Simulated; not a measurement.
## SrBr2 (Pnma):Se_Br, thermodynamic levels from a 72-atom cell

Charge states of Se_Br in SrBr2 (Pnma), set against the band edges. Model: a cell of 72 host atoms with 1 Br taken out and 1 Se put in.

Program: an electronic-structure code. Level of theory: place-levels on PBEsol runs: charge-transition levels and formation energies with image-charge correction and potential alignment at the atomic sites; PAW set soft_1. Results are calculated unless marked as measured.

Most raw output is cut from this account.

### Step 1. Set-up

The cell holds 72 atoms: 24 Sr, 47 Br and 1 Se. Its edges and angles: a = 11.228 Å, b = 14.057 Å, c = 15.403 Å, α = 90.0°, β = 90.0°, γ = 90.0°. It derives from SrBr2 (space group Pnma). Nearest the centre at fractional (0.625, 0.417, 0.440): Se33 at 0.00 Å, Sr4 at 3.04 Å, Sr28 at 3.04 Å, Sr37 at 3.05 Å, Br11 at 3.79 Å, Br35 at 3.79 Å, Br30 at 3.84 Å, Br42 at 3.87 Å.

Coordinates:

Known beforehand: the electronic dielectric constant, (3.26, 3.26, 3.29), and the static one, (6.43, 6.55, 6.35), from a response run on this crystal (DFPT, PBEsol) at that run's own cell.

The cell's shortest repeat is 11.2 Å.

### Step 2. Charge states

Levels follow from differences of total energies between charge states, each relaxed by itself.

Random displacements of about 0.05 Å break the site symmetry at the start, so that the relaxation can reach a distorted minimum if there is one. Forces are taken at one point at (¼, ¼, ¼). The cell holds 1 electron more than the neutral one, with a uniform background that keeps it neutral on the whole.

The sampling was tested on the host first: at the k-points planned (1x1x1 shifted 0.25 0.25 0.25) its energy lies 0.000 eV an atom from the dense-mesh value, under the bound of 0.02 eV set for this test; that bounds the host's error, not the defect's.

One of the inputs; charge, spin and start change from state to state.

qm1.relax/input.yaml reads:

```yaml
crystal:
  lattice:
    - [11.2283681, 0.0, 0.0]
    - [0.0, 4.68556281, 0.0]
    - [0.0, 0.0, 7.70168959]
  atoms:
    - { symbol: Sr, position: [0.83182333, 0.25, 0.13628497] }
    - { symbol: Sr, position: [0.16817667, 0.75, 0.86371503] }
    - { symbol: Sr, position: [0.33182333, 0.25, 0.36371503] }
    - { symbol: Sr, position: [0.66817667, 0.75, 0.63628497] }
    - { symbol: Br, position: [0.39045606, 0.75, 0.61762279] }
    - { symbol: Br, position: [0.60954394, 0.25, 0.38237721] }
    - { symbol: Br, position: [0.12491414, 0.25, 0.6199282] }
    - { symbol: Br, position: [0.10954394, 0.25, 0.11762279] }
    - { symbol: Br, position: [0.62491414, 0.25, 0.8800718] }
    - { symbol: Br, position: [0.87508586, 0.75, 0.3800718] }
    - { symbol: Br, position: [0.89045606, 0.75, 0.88237721] }
    - { symbol: Br, position: [0.37508586, 0.75, 0.1199282] }
  supercell: [1, 3, 2]
  defects: [{ substitution: { at: 32, symbol: Se } }]
total_charge: -1
basis:
  ecutwfc: 420
  xc_grid: 2
hamiltonian:
  xc: pbesol
  pseudopotentials: { kind: paw, paw: { folder: soft_1 }, xc_functional: pbe }
kpoints:
  mp_grid: { grid: [1, 1, 1], shift: [0.25, 0.25, 0.25] }
scf:
  occupations: { method: fixed }
  max_iter: 60
output:
  forces: true
  charged_corrections: { epsilon: [3.26, 3.26, 3.29], static_epsilon: [6.43, 6.55, 6.35] }
relax:
  f_tol: 0.02
  max_steps: 80
  random_displacement: { amplitude: 0.05, seed: 1126 }
checkpoint:
  write: "../qm1.relax.run"
  compress: false
  write_wavefunctions: true
  write_every: 100000
```

Started as:

```bash
$ dft run input.yaml --threads 4 --pin off --max-ram 15073MiB --backend cpu --events-out ev --progress --plain --runs-dir out
```

The relaxed structure is kept and the sampling changed to a 2×2×2 shifted mesh.

The run of this state that the levels use, under PBEsol:

qm1.point/input.yaml reads:

```yaml
crystal:
  checkpoint: "../qm1.relax.run"
  host: checkpoint
total_charge: -1
basis:
  ecutwfc: 420
  xc_grid: 2
hamiltonian:
  xc: pbesol
  pseudopotentials: { kind: paw, paw: { folder: soft_1 }, xc_functional: pbe }
kpoints:
  mp_grid: { grid: [2, 2, 2], shift: [0.5, 0.5, 0.5] }
scf:
  occupations: { method: fermi_dirac, width: 0.01 }
  max_iter: 60
output:
  forces: true
  eigenvalues: true
  charged_corrections:
    epsilon: [3.26, 3.26, 3.29]
    static_epsilon: [6.43, 6.55, 6.35]
    defect_position: [0.624914, 0.416667, 0.440036]
  eigenstates: { localisation: true }
  populations: true
  band_densities: [{ bands: [v1, v1] }, { bands: [c1, c1] }]
  write_density: true
  write_potential: true
  volumetric_format: npy
checkpoint:
  read: "../qm1.relax.run"
  write: "../qm1.point.run"
  compress: false
  write_wavefunctions: false
  write_every: 100000
```

Relaxations under PBEsol at one point at (¼, ¼, ¼); times on 4 threads of Arm Neoverse V1, shared host:

```
charge  moment (μB)  occupations    outcome  steps  largest displacement against the far atoms (Å)     time
    −1            0        fixed  converged      4                                            0.17  3.5 min
     0            1        fixed  converged      4                                            0.19  7.8 min
```

Single points under PBEsol at a 2×2×2 shifted mesh; times on 4 threads of Arm Neoverse V1, shared host:

```
charge  moment (μB)  occupations    outcome     time
    −1            0  fermi-dirac  converged  8.4 min
     0            1  fermi-dirac  converged   13 min
```

Distances (Å) from Se33 to the nearest atoms after relaxation with PBEsol:

```
charge  moment (μB)       1.       2.       3.       4.       5.       6.
    −1            0  Sr 2.88  Sr 2.88  Sr 2.88  Br 3.90  Br 3.92  Br 3.92
     0            1  Sr 3.04  Sr 3.06  Sr 3.06  Br 3.60  Br 3.61  Br 3.89
```

### Step 3. Levels against the band edges, PBEsol

A charged cell interacts with its images and the background, and its potential has another zero than the host's. place-levels removes the first by a point-charge model, screened by the static dielectric constant since the ions have relaxed around the charge, and the second by comparing potentials at atoms far from the defect.

The host is a run of the defect-free crystal in the same cutoffs, grids and k-points, so that basis and sampling errors cancel in part in the differences. The host is run in a cell of 12 atoms on a matching mesh. Its band edges are searched through the zone by a band path, so the gap is smaller than, or equal to, that on the mesh. Chemical potentials are energies per atom of Br (solid Br2 (Cmce)) and Se (trigonal (grey) selenium), run with the same functional and cutoff.

levels.point.yaml reads:

```yaml
host:
  run: host.point.run
states: [qm1.point.run, q0_M1.point.run]
geometry_from:
  qm1.point.run: qm1.relax.run
  q0_M1.point.run: q0_M1.relax.run
  host.point.run: host.relax.run
chemical_potentials:
  Br:
    energy: -2736.484622
    dataset: "<sha256 of the dataset>"
  Se:
    energy: -5424.216155
    dataset: "<sha256 of the dataset>"
epsilon: [3.26, 3.26, 3.29]
static_epsilon: [6.43, 6.55, 6.35]
vertical:
  - { from: qm1.point.run, to: qm1.point_neutral.run }
```

Started as:

```bash
$ dft place-levels levels.point.yaml -- --threads 4 --pin off --max-ram 15073MiB
```

It took 0.24 s on 4 threads of Arm Neoverse V1, shared host.

Under PBEsol the gap is 4.42 eV, (0/−1) 1.72 eV.

Levels between the charges placed, in eV above the valence top:

```
        gap (eV)  (0/−1)
PBEsol      4.42    1.72
```

Corrections by state:

```
charge  moment (μB)  image terms and alignment (eV)  band filling (eV)                               ε used  over the lowest of its charge, as the program ranks them, band filling apart (eV)
     0          1.0                           0.000                  -                                    -                                                                              0.000
    −1          0.0                           0.211                  -  principal values (6.35, 6.43, 6.55)                                                                              0.000
```

The charged structures listed were also run neutral, and place-levels reads from each pair, by the potential or the spins, how wide the charge is by which they differ; that can be the carrier of either run.

```
charge  rms radius (Å)  spread where it is widest against the cell (Å)  wide from (Å)  reading
    −1             2.0                                            1.19           1.94   narrow
```

The neutral runs of these pairs need not share the spin of the lowest neutral state, and very wide values only mean spread over the cell.

From the program's caveats on the states, each cut to its opening words:

- charge 0 (1 μB): its displacements don't fall off away from the defect: farther atoms stand 0.012 Å off the host's places
- charge 0 (1 μB): flagged: stability check not made
- charge −1: its displacements don't fall off away from the defect: farther atoms stand 0.02 Å off the host's places

The host's formation energy from the elements is -2.143 eV per atom; it sets how far the chemical potentials can move.

Limit set by the element alone; other compounds of these elements are not counted. Chemical potentials from the elements' reference states: Br 0.00 eV, Sr -6.43 eV, Se 0.00 eV. Formation energy by charge state (Br-rich; gap 4.42 eV):

```
charge  at valence top (eV)  at conduction bottom (eV)  correction included (eV)
     0                 2.61                       2.61                      0.00
    −1                 4.33                      -0.09                      0.21
```

Fermi level (eV), lowest formation energy (eV) and a bar from the least value:
```
     0.00       2.61 ##############################
     0.40       2.61 ##############################
     0.80       2.61 ##############################
     1.21       2.61 ##############################
     1.61       2.61 ##############################
     2.01       2.32 ###########################
     2.41       1.92 ######################
     2.82       1.51 ##################
     3.22       1.11 #############
     3.62       0.71 #########
     4.02       0.31 ####
     4.42      -0.09
```

Limit set by the element alone; other compounds of these elements are not counted. Chemical potentials from the elements' reference states: Sr 0.00 eV, Br -3.21 eV, Se 0.00 eV. Formation energies (Sr-rich), with the Fermi level at the valence top and at the conduction bottom (gap 4.42 eV):

```
charge  at valence top (eV)  at conduction bottom (eV)  correction included (eV)
     0                -0.60                      -0.60                      0.00
    −1                 1.12                      -3.31                      0.21
```

Fermi level (eV), lowest formation energy (eV) and a bar from the least value:
```
     0.00      -0.60 ##############################
     0.40      -0.60 ##############################
     0.80      -0.60 ##############################
     1.21      -0.60 ##############################
     1.61      -0.60 ##############################
     2.01      -0.89 ###########################
     2.41      -1.30 ######################
     2.82      -1.70 ##################
     3.22      -2.10 #############
     3.62      -2.50 #########
     4.02      -2.91 ####
     4.42      -3.31
```

### Step 4. Effect of the sampling

The relaxations' own energies give the levels at their sampling, for comparison.

levels.relax_mesh.yaml reads:

```yaml
host:
  run: host.relax.run
states: [qm1.relax.run, q0_M1.relax.run]
chemical_potentials:
  Br:
    energy: -2736.484622
    dataset: "<sha256 of the dataset>"
  Se:
    energy: -5424.216155
    dataset: "<sha256 of the dataset>"
```

Started as:

```bash
$ dft place-levels levels.relax_mesh.yaml -- --threads 4 --pin off --max-ram 15073MiB
```

It took 0.09 s on 4 threads.

Levels between neighbouring charges, in eV above the valence top:

```
                        gap (eV)  (0/−1)
one point at (¼, ¼, ¼)      4.42    1.72
  a 2×2×2 shifted mesh      4.42    1.72
```

Going from one point at (¼, ¼, ¼) to a 2×2×2 shifted mesh moves the levels that carry no band-filling term by up to 0.00 eV and formation energies against the elements by up to 0.00 eV.

### Step 5. Placing the levels, r2SCAN

r2SCAN on the same structure is run to see how far the result rests on the functional, though not on the errors that semilocal functionals share; the sampling changes too, to one point at (¼, ¼, ¼), so differences hold both changes.

qm1.r2scan/input.yaml reads:

```yaml
crystal:
  checkpoint: "../qm1.relax.run"
  host: checkpoint
total_charge: -1
basis:
  ecutwfc: 500
  xc_grid: 2
hamiltonian:
  xc: r2scan
  pseudopotentials: { kind: paw, paw: { folder: soft_1 } }
kpoints:
  mp_grid: { grid: [1, 1, 1], shift: [0.25, 0.25, 0.25] }
scf:
  occupations: { method: fermi_dirac, width: 0.01 }
  max_iter: 60
output:
  forces: true
  eigenvalues: true
  charged_corrections:
    epsilon: [3.26, 3.26, 3.29]
    static_epsilon: [6.43, 6.55, 6.35]
    defect_position: [0.624914, 0.416667, 0.440036]
checkpoint:
  write: "../qm1.r2scan.run"
  compress: false
  write_wavefunctions: false
  write_every: 100000
```

Elapsed: 2.5 min, on 4 threads; peak memory 6 GiB.

levels.r2scan.yaml reads:

```yaml
host:
  run: host.r2scan.run
states: [qm1.r2scan.run, q0_M1.r2scan.run]
geometry_from:
  qm1.r2scan.run: qm1.relax.run
  q0_M1.r2scan.run: q0_M1.relax.run
  host.r2scan.run: host.relax.run
chemical_potentials:
  Br:
    energy: -2792.869391
    dataset: "<sha256 of the dataset>"
  Se:
    energy: -5478.140172
    dataset: "<sha256 of the dataset>"
```

Started as:

```bash
$ dft place-levels levels.r2scan.yaml -- --threads 4 --pin off --max-ram 15073MiB
```

Elapsed: 0.17 s, on 4 threads.

Under r2SCAN the gap is 5.27 eV, (0/−1) 2.12 eV.

### Step 6. What a wrong or other choice does

The levels are placed again with one choice changed, to see how much they rest on it.

levels.try0.yaml is levels.point.yaml with these lines changed:

```diff
+defect_position:
+  qm1.point.run: [0.7449, 0.5367, 0.56]
```

Started as:

```bash
$ dft place-levels levels.try0.yaml -- --threads 4 --pin off --max-ram 15073MiB
```

Wall time 0.25 s (4 threads of Arm Neoverse V1, shared host).

The change: the charge placed away from the defect.

Levels in eV above the valence top; the changed ones are not the defect's:

```
           gap (eV)  (0/−1)
  changed      4.42    1.72
as set up      4.42    1.72
```

The largest shift is 0.01 eV.

### Step 7. Cost and result

Levels between neighbouring charges, in eV above each run's own valence top:

```
                                        gap (eV)  (0/−1)  CPU time a state at this stage (restarts are quicker than cold starts)
            PBEsol, 2×2×2 shifted mesh      4.42    1.72                                                                  42 min
r2SCAN on PBEsol structures, (¼, ¼, ¼)      5.27    2.12                                                                  20 min
```

### Step 8. What came out

```json
{
 "gap of the host": "4.42 eV (PBEsol)",
 "level (0/minus 1)": "1.72 eV above the valence top",
 "lowest of the charges placed, just above the valence top (0.02 eV)": "0",
 "lowest of the charges placed, just below the conduction bottom (0.02 eV)": "−1",
 "lowest formation energy at mid-gap of the charges run, Br-rich": "2.12 eV",
 "lowest formation energy at mid-gap of the charges run, Sr-rich": "-1.10 eV"
}
```

What this shows: Of the charges placed (−1 and 0), the lowest changes at 1.72 eV (0/−1) above the valence top, in a gap of 4.42 eV. Charges above 0 and below −1 were not placed, so these runs say nothing of levels that involve them. States placed: 0 at 1 μB; −1 at 0 μB. Other spin states or structures, where not listed, weren't placed. Se is taken at its element; compounds, which aren't counted here, bound the chemical potentials and would shift these formation energies. The lowest formation energy (Sr-rich) is negative across the gap, so the defect would form by itself: these chemical potentials lie beyond what competing compounds allow, or the host is unstable against it. Going from one point at (¼, ¼, ¼) to a 2×2×2 shifted mesh moves the levels that carry no band-filling term by up to 0.00 eV and formation energies against the elements by up to 0.00 eV. Keep in mind: PBEsol makes the gap too small and tends to spread out bound carriers.

[Logs are printed without paths, hosts, clocks, repeated set-up lines and the standing remarks that a program may print on its own settings, such as how far it seeks lower states.]

[Hosts, paths, dates, database ids (printed as entryN), source tags and the programs' standing remarks are cut or masked in the printed files.]

[Where a table of states has a column of steps, it counts the stored structures, which are thinned; the runs took as many ionic steps or more.]

[A defect's name tells the site on which it was built; relaxed atoms can leave that site.]

[For some hosts the program warned that the k-mesh of the response run may be too coarse for force constants and the static dielectric constant; such warnings are not shown here.]
